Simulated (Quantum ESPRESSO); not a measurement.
Computed results, one entry a study.

```json
{"subject": "Bands by layer and vacuum level of bilayer H-MoS2", "lattice_ang": [[3.1515, -0.0, 0.0], [-1.5758, 2.7293, 0.0], [0.0, 0.0, 24.2923]], "atoms": [["S", 0.3333, 0.6667, 0.6913], ["Mo", 0.6667, 0.3333, 0.6268], ["S", 0.3333, 0.6667, 0.5623], ["S", 0.6667, 0.3333, 0.4377], ["Mo", 0.3333, 0.6667, 0.3732], ["S", 0.6667, 0.3333, 0.3087]], "method": "DFT, PBE, plane waves, ultrasoft GBRV pseudopotentials, scalar-relativistic", "program": "Quantum ESPRESSO 7.5", "settings_of_one_run": "cutoff 544.2 eV, 12×12×1 k-mesh, fd occupations, smearing width 0.02 eV, gbrv-pbe-1.5, 34 bands, photon energies (21.2, 40.8, 1486.7, 5950) eV, gaussian fwhm 0.35 eV, lorentzian fwhm at zero 0.05 eV, lorentzian slope 0.03 eV per eV, sample temperature 77 K, light unpolarised, analyser angle 54.7 deg from the beam (unpolarised) or the polarisation (linear), emission gaussian fwhm 0.8 eV, emission angle 60 deg from the normal, DOS method Gaussian", "notes": "The affinity uses the Kohn–Sham gap, which is too small, so the true affinity is lower and the true ionisation potential usually higher.", "results": {"ionisation_potential": "5.50 eV", "electron_affinity_kohn_sham": "4.20 eV"}}
```

Measured cost of this study's runs, whether or not they are used above (MoS2, 6 atoms, cutoff 544.2 eV), on shared hosts:

| program | run | level | k-mesh | hardware | runs | wall time |
| --- | --- | --- | --- | --- | --- | --- |
| Quantum ESPRESSO's pw.x | SCF | PBE | 12×12×4 | 4 MPI ranks of AMD EPYC 9R45 (Zen 5) | 1 | 13 s |
| Quantum ESPRESSO's pw.x | states at fixed density | PBE | 12×12×4 | 4 MPI ranks of AMD EPYC 9R45 (Zen 5) | 1 | 12 s |
| Quantum ESPRESSO's projwfc.x | projections | PBE | 12×12×4 | 4 MPI ranks of AMD EPYC 9R45 (Zen 5) | 1 | 1.5 s |
| Quantum ESPRESSO's pw.x | cell relaxation | PBE+D3(BJ) | 12×12×1 | 4 MPI ranks of AMD EPYC 9R45 (Zen 5) | 1 | 88 s |
| Quantum ESPRESSO's pw.x | SCF | PBE | 12×12×1 | 4 MPI ranks of AMD EPYC 9R45 (Zen 5) | 2 | 18 s each |
| Quantum ESPRESSO's pp.x and average.x | post-processing | PBE | 12×12×1 | 1 thread of AMD EPYC 9R45 (Zen 5) | 1 | 2.5 s |
| Quantum ESPRESSO's projwfc.x | projections | PBE | 12×12×1 | 4 MPI ranks of AMD EPYC 9R45 (Zen 5) | 1 | 1.3 s |
| Quantum ESPRESSO's pw.x | bands at fixed density | PBE | – | 4 MPI ranks of AMD EPYC 9R45 (Zen 5) | 2 | 16 to 27 s each |

Each time is that of one step. Some steps read the files of earlier runs, which need not all be listed here.

[Logs are printed without paths, hosts, clocks, repeated set-up lines and the standing remarks that a program may print on its own settings, such as how far it seeks lower states.]

[Hosts, paths, dates, database ids (printed as entryN), source tags and the programs' standing remarks are cut or masked in the printed files.]

[Maps of the electrostatic potential energy from the unnamed code leave out the sawtooth potential of an applied field or a dipole correction, so their vacuum need not be flat; work functions include it.]
